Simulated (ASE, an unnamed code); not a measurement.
# Relaxing Priceite (P2_1/c), Ca2B5H7O13 (108 atoms), part 2 of 3

Aim: bring Priceite (P2_1/c), Ca2B5H7O13 (108 atoms) to a nearby minimum of the energy and see what moves.

unnamed code; Kohn-Sham DFT, RPBE+D3(BJ), PAW (set soft_2), plane waves.

So far. Step 2 (Single point at the start): Neighbours are counted within 1.21 Å (O-H), 1.83 Å (O-B), 3.08 Å (O-Ca).

## 3. Cell and atoms relaxed

Cell and atoms are freed together, to release stress as well as forces.

input.yaml

```yaml
crystal:
  lattice:
    - [11.58, 0.0, 0.0]
    - [0.0, 6.9844, 0.0]
    - [-4.3405, 0.0, 11.56425]
  atoms:
    [... the 108 atom lines of step 2 ...]
kpoints:
  mp_grid: { grid: [1, 2, 1] }
hamiltonian:
  xc: rpbe
  dispersion: d3bj
scf:
  occupations: { method: fixed }
output:
  forces: true
relax:
  f_tol: 0.05
  max_steps: 200
  cell: {}
```

Started as:

```sh
> dft run input.yaml --threads 4 --pin off --max-ram 8192MiB --backend cpu --events-out ev --progress --plain --runs-dir out
```

Numbers of over 12 decimals in the logs are rounded to 6 here.

Output:

```text
[...]
Crystal: 108 atoms, lattice volume = 935.309 Å³
Basis set: ecut = 420 eV, 18309 PW (Γ), exchange–correlation on 160×96×180 points (8 copies of the dense FFT grid, shifted against one another)
Bands: 348, of which v1, the nominal top of the filled ones, is band 240 counted from 1 (239 counted from 0)
Symmetry: 1 space group operations
[...]
k-points: 2
[...]
SCF iter   1: F=—  HF=-47871.808852 eV  |F-HF|=—  |Δ(HF+E_count)|=         —  Δρ=5.29e-3  dr2=1.98e-1  ethr=1.77e-3  ⟨swp⟩=6.5  Hψ=2612  notcnv=0  defer=210
[...]
SCF iter   3: F=—  HF=-47871.744986 eV  |F-HF|=—  |Δ(HF+E_count)|=   3.54e-3  Δρ=9.56e-4  dr2=6.85e-3  ethr=7.48e-6  ⟨swp⟩=3.5  Hψ=962  notcnv=0  defer=140
automatic band count: iteration 3 solves 312 bands in place of 348: the levels show a gap, and the empty bands left out lie too high to hold charge; the band table lists the bands solved (type scf.n_extra_bands for more)
SCF iter   4: F=—  HF=-47871.745492 eV  |F-HF|=—  |Δ(HF+E_count)|=   5.07e-4  Δρ=2.89e-4  dr2=7.30e-4  ethr=1.43e-6  ⟨swp⟩=3.0  Hψ=960  notcnv=0  defer=140
[...]
SCF iter   9: F=-47871.747125 eV  HF=-47871.747125 eV  |F-HF|=6.73e-9  |Δ(HF+E_count)|=   3.98e-7  Δρ=2.49e-6  dr2=4.41e-8  ethr=2.08e-11  ⟨swp⟩=5.0  Hψ=2045  notcnv=0
SCF 1 converged in 9 iterations: F = -47871.747125 eV  dr2 = 4.41e-8
[...]
relax step   1: F+E_penalty+E_count = -47871.74712483 eV  Δ(F+E_penalty+E_count) = +0.000e0 eV  max|allowed force component| = 1.096e1 eV/Å  Δτ_max = 0.0000 Å  P = +7.216 GPa  Ω = 935.309 Å³  (9 SCF iters, dr2 threshold 1.00e-7 eV, accepted)
[... from here on, the SCF cycles and remarks between the steps are left out ...]
relax step   2: F+E_penalty+E_count = -47881.28145020 eV  Δ(F+E_penalty+E_count) = -9.534e0 eV  max|allowed force component| = 1.779e0 eV/Å  Δτ_max = 0.1971 Å  P = +1.201 GPa  Ω = 917.218 Å³  energy of the carried Pulay correction = +8.083e-2 eV  (8 SCF iters, dr2 threshold 1.08e-5 eV, accepted)
relax step   3: F+E_penalty+E_count = -47882.29394032 eV  Δ(F+E_penalty+E_count) = -1.012e0 eV  max|allowed force component| = 8.712e-1 eV/Å  Δτ_max = 0.2000 Å  P = +0.258 GPa  Ω = 908.924 Å³  energy of the carried Pulay correction = +1.184e-1 eV  (7 SCF iters, dr2 threshold 1.08e-5 eV, accepted)
relax step   4: F+E_penalty+E_count = -47882.60992933 eV  Δ(F+E_penalty+E_count) = -3.160e-1 eV  max|allowed force component| = 3.564e-1 eV/Å  Δτ_max = 0.2000 Å  P = +0.358 GPa  Ω = 900.679 Å³  energy of the carried Pulay correction = +1.561e-1 eV  (7 SCF iters, dr2 threshold 1.08e-5 eV, accepted)
relax step   5: F+E_penalty+E_count = -47882.56575811 eV  Δ(F+E_penalty+E_count) = +4.417e-2 eV  max|allowed force component| = 4.673e-1 eV/Å  Δτ_max = 0.2000 Å  P = -0.388 GPa  Ω = 911.755 Å³  energy of the carried Pulay correction = +1.056e-1 eV  (7 SCF iters, dr2 threshold 7.94e-6 eV, accepted)
relax step   6: F+E_penalty+E_count = -47882.70361851 eV  Δ(F+E_penalty+E_count) = -1.379e-1 eV  max|allowed force component| = 4.383e-2 eV/Å  Δτ_max = 0.1240 Å  P = -0.005 GPa  Ω = 907.379 Å³  energy of the carried Pulay correction = +1.255e-1 eV  (7 SCF iters, dr2 threshold 1.08e-5 eV, accepted)
relax step   7: F+E_penalty+E_count = -47882.59344180 eV  Δ(F+E_penalty+E_count) = +1.102e-1 eV  max|allowed force component| = 4.384e-2 eV/Å  Δτ_max = 0.0000 Å  P = -0.222 GPa  Ω = 907.379 Å³  stress off target by 2.63e-1 GPa  SCF on the basis re-selected at this cell (its energy is not comparable with the rows above)  (7 SCF iters)
relax step   8: F+E_penalty+E_count = -47882.62336782 eV  Δ(F+E_penalty+E_count) = -2.993e-2 eV  max|allowed force component| = 1.794e-1 eV/Å  Δτ_max = 0.1282 Å  P = +0.078 GPa  Ω = 900.498 Å³  energy of the carried Pulay correction = +3.127e-2 eV  (8 SCF iters, dr2 threshold 1.73e-7 eV, rejected (line search))
relax step   9: F+E_penalty+E_count = -47882.63044778 eV  Δ(F+E_penalty+E_count) = -3.701e-2 eV  max|allowed force component| = 1.029e-1 eV/Å  Δτ_max = 0.0630 Å  P = -0.001 GPa  Ω = 901.932 Å³  energy of the carried Pulay correction = +2.476e-2 eV  (10 SCF iters, accepted)
relax step  10: F+E_penalty+E_count = -47882.63444157 eV  Δ(F+E_penalty+E_count) = -3.994e-3 eV  max|allowed force component| = 1.031e-2 eV/Å  Δτ_max = 0.0177 Å  P = +0.012 GPa  Ω = 901.596 Å³  energy of the carried Pulay correction = +2.630e-2 eV  (6 SCF iters, dr2 threshold 6.62e-7 eV, accepted)
relax step  11: F+E_penalty+E_count = -47882.61271944 eV  Δ(F+E_penalty+E_count) = +2.172e-2 eV  max|allowed force component| = 1.047e-2 eV/Å  Δτ_max = 0.0000 Å  P = -0.013 GPa  Ω = 901.596 Å³  stress off target by 3.48e-2 GPa  SCF on the basis re-selected at this cell (its energy is not comparable with the rows above)  (6 SCF iters)
[...]
SCF converged after 6 iterations
Free energy (F): -47882.612719 eV
[...]
Internal energy: -47882.612719 eV  (E = F + TS)
E sigma→0 (E₀):  -47882.612719 eV
Fermi energy:    4.060476 eV
[...]
--- Forces (eV/Å), atoms counted from 1 ---
  atom   1  Ca    -0.00081751    -0.00041255    -0.00083744
  atom   2  Ca     0.00141270     0.00065915     0.00263678
  atom   3  Ca     0.00357871     0.00050344     0.00259791
  atom   4  Ca    -0.00263019    -0.00028497    -0.00314648
  atom   5  Ca     0.00611639     0.00024836     0.00357576
  atom   6  Ca    -0.00483115    -0.00032161    -0.00404019
  atom   7  Ca    -0.00720971    -0.00047176    -0.00407000
  atom   8  Ca     0.00545269    -0.00048410     0.00353326
  atom   9  B     -0.00309717     0.00063268     0.00315799
  atom  10  B      0.00284181    -0.00050667    -0.00530727
  atom  11  B      0.00308332    -0.00052594    -0.00377288
  atom  12  B     -0.00358175     0.00022689     0.00361828
  atom  13  B      0.00573827    -0.00020383    -0.00310004
  atom  14  B     -0.00500060     0.00129102     0.00454675
[...]
atom 107  O     -0.00504274     0.00308754     0.00492490
  atom 108  O      0.00516366     0.00170476    -0.00341058
  max |Σ_I F_I| component: 2.42e-6 eV/Å
--- Stress (GPa, compression-positive) ---
       -0.034592      -0.001385      -0.001818
       -0.001385      -0.005993      -0.002051
       -0.001813      -0.002051       0.002661
  P = ⅓ Tr σ = -0.0126 GPa (-0.126 kbar)
--- Relaxed structure (9 steps of the walk, 8 accepted, 2 SCFs on fresh bases) ---
  F+E_penalty+E_count = -47882.61271944 eV   max|allowed force component| = 1.047e-2 eV/Å   (the final SCF, on the basis selected at the relaxed cell)
  cell:  # Å, volume = 901.5959 Å³
    - [11.387567, -0.000594535, 0.067734]
    - [-0.00035859, 6.916115, -0.000225011]
    - [-4.200729, -0.000149708, 11.422729]
  atoms:
    - { symbol: Ca, position: [0.00730151, 0.757709, 0.577676] }
    - { symbol: Ca, position: [0.992872, 0.257718, 0.922540] }
    - { symbol: Ca, position: [0.992856, 0.242145, 0.422553] }
    - { symbol: Ca, position: [0.00733887, 0.742132, 0.077711] }
[...]
- { symbol: O, position: [0.333997, 0.065707, 0.216790] }
```

Run time: 96 s. Hardware: 4 threads of Intel Xeon Platinum 8488C (Sapphire Rapids), shared host; peak memory 3 GiB; 6 min of CPU time.

The steps of the relaxation:

```
step  energy less that of the first step (eV)  largest force component (eV/Å)  pressure (GPa)  volume (Å³)
   1                                   0.0000                         10.9631            7.22       935.31
   2                                  -9.5343                          1.7788            1.20       917.22
   3                                 -10.5468                          0.8712            0.26       908.92
   4                                 -10.8628                          0.3564            0.36       900.68
   5                                 -10.8186                          0.4673           -0.39       911.75
   6                                 -10.9565                          0.0438            0.00       907.38
  7*                                 -10.8463                          0.0438           -0.22       907.38
   8                                 -10.8762                          0.1794            0.08       900.50
   9                                 -10.8833                          0.1029            0.00       901.93
  10                                 -10.8873                          0.0103            0.01       901.60
 11*                                 -10.8656                          0.0105           -0.01       901.60
```

Relaxation steps marked * repeat the geometry before them on a plane-wave basis chosen anew for their cell, so energy and pressure can jump there. Relaxation step 8 was tried and not accepted.

```
     cell as run  before   after  change
           a (Å)  11.580  11.388  -1.7 %
           b (Å)   6.984   6.916  -1.0 %
           c (Å)  12.352  12.171  -1.5 %
           β (°)  110.57  109.85  -0.7 %
volume (Å³/atom)    8.66    8.35  -3.6 %
```

The atoms that moved most (Å, as changes of fractional coordinates times the final cell):

```
atom      dx      dy      dz  length
 H42   0.088   0.186   0.270   0.340
 H43   0.094  -0.167   0.250   0.315
 H41  -0.078   0.191  -0.231   0.310
 H44  -0.069  -0.180  -0.239   0.307
 H39  -0.063   0.209  -0.200   0.296
 H40   0.032   0.206   0.165   0.266
 H52   0.095   0.046   0.243   0.265
 H37   0.090  -0.193   0.154   0.263
```

The relaxation changed the energy by -101 meV/atom, and atoms moved by 0.13 Å r.m.s., 0.34 Å at most.

## 4. Distances and neighbours after relaxation

Bonds before and after, by the cutoffs listed below:

```csv
pair,bonds before,bonds after,mean before (Å),mean after (Å),spread before (Å),spread after (Å)
O-H,28,28,0.888,0.985,0.037,0.010
O-B,76,76,1.464,1.465,0.049,0.043
O-Ca,64,64,2.460,2.428,0.086,0.072
```

Density 2.57 g/cm³, 8.348 Å³ an atom.

Pair distribution functions g(r), in bins of 0.2 Å:

```csv
r (Å),total,O-O,O-H,O-B,O-Ca,H-H,H-B
0.90,1.55,0.00,6.20,0.00,0.00,0.00,0.00
1.10,0.23,0.00,0.94,0.00,0.00,0.00,0.00
1.30,0.39,0.00,0.00,2.19,0.00,0.00,0.00
1.50,1.91,0.00,0.00,10.13,0.00,1.57,0.00
1.70,0.18,0.00,0.72,0.00,0.00,0.00,0.00
1.90,0.21,0.00,0.83,0.00,0.00,0.00,0.00
2.10,0.47,0.00,0.48,0.00,0.00,0.90,2.99
2.30,0.98,2.07,0.70,0.00,3.11,1.45,0.00
2.50,1.75,2.85,0.61,0.00,5.79,0.90,2.03
2.70,0.79,0.45,1.09,0.38,0.50,0.49,1.77
2.90,1.27,1.03,1.39,1.16,0.00,1.93,1.51
3.10,1.24,1.67,1.31,0.85,0.00,1.71,0.82
3.30,0.97,0.69,1.72,1.37,0.00,0.34,0.23
3.50,1.03,0.92,1.06,1.72,0.00,1.51,0.21
3.70,0.91,0.62,0.56,1.42,2.00,0.26,1.31
3.90,0.68,0.68,0.99,0.36,1.13,0.61,0.50
4.10,1.05,0.96,0.71,0.82,2.04,0.88,2.13
4.30,0.89,0.66,0.75,1.12,1.31,0.79,1.07
4.50,1.19,1.40,1.08,0.82,1.52,1.11,1.44
4.70,1.09,1.60,0.85,0.88,1.26,1.16,0.40
4.90,0.99,0.97,1.12,0.80,0.72,0.85,1.12
5.10,0.74,0.59,1.02,0.64,0.66,0.91,0.89
5.30,1.09,0.99,1.39,1.46,0.73,1.29,0.46
5.50,1.12,1.01,1.17,1.25,0.34,1.03,1.44
5.70,1.10,1.18,0.90,1.20,1.05,1.58,1.26
5.90,0.94,0.83,0.72,1.15,1.39,0.73,0.80
6.10,1.02,1.35,0.93,0.85,1.02,1.37,0.82
6.30,0.82,0.64,0.99,0.77,0.60,1.12,0.91
```

Bonds by pair of elements; cutoffs follow the first minimum of g(r), held within bounds set by covalent radii, and pairs that aren't listed don't count as bonded:

| pair A-B | cutoff (Å) | bonds | mean length (Å) | spread (Å) | shortest (Å) | B about A | A about B |
| --- | --- | --- | --- | --- | --- | --- | --- |
| O-H | 1.21 | 28 | 0.985 | 0.01 | 0.974 | 0.538 | 1 |
| O-B | 1.83 | 76 | 1.47 | 0.043 | 1.36 | 1.46 | 3.8 |
| O-Ca | 2.98 | 64 | 2.43 | 0.072 | 2.32 | 1.23 | 8 |

How many atoms have how many bonded neighbours:

```
element  mean   1  2   3   4  8
      B   3.8   0  0   4  16  0
     Ca     8   0  0   0   0  8
      H     1  28  0   0   0  0
      O  3.23   0  4  32  16  0
```

Bond angles (no mean is given where the spread exceeds 20°):

```
 angle  count  mean (°)  spread (°)
O-Ca-O    224         -           -
 O-B-O    108       111         4.2
B-O-Ca     92       111        18.9
Ca-O-H     36       108          14
 B-O-B     28       119         2.8
```

Bond length by coordination (bonds to H left out):

| element | coordination | atoms | mean bond length (Å) |
| --- | --- | --- | --- |
| B | 3 | 4 | 1.38 |
| B | 4 | 16 | 1.48 |
| O | 2 | 4 | 1.43 |
| O | 3 | 32 | 1.86 |
| O | 4 | 16 | 2.03 |

Rings of the network by King's shortest-path rule, up to 12 atoms, one path for each pair of neighbours; H, halogens, alkali and alkaline-earth atoms are left out, and the last column divides by all other atoms, bonded or not:

```
ring size (atoms)  rings  per network atom
                6      8             0.111
```

With the cutoffs above, 80 % of B atoms have 4, all Ca atoms have 8, all H atoms have 1 and 62 % of O atoms have 3 bonded neighbours. All rings counted have 6 atoms.

(Part 2 of 3 ends here.)

[Logs are printed without paths, hosts, clocks, repeated set-up lines and the standing remarks that a program may print on its own settings, such as how far it seeks lower states.]

[Hosts, paths, dates, database ids (printed as entryN), source tags and the programs' standing remarks are cut or masked in the printed files.]
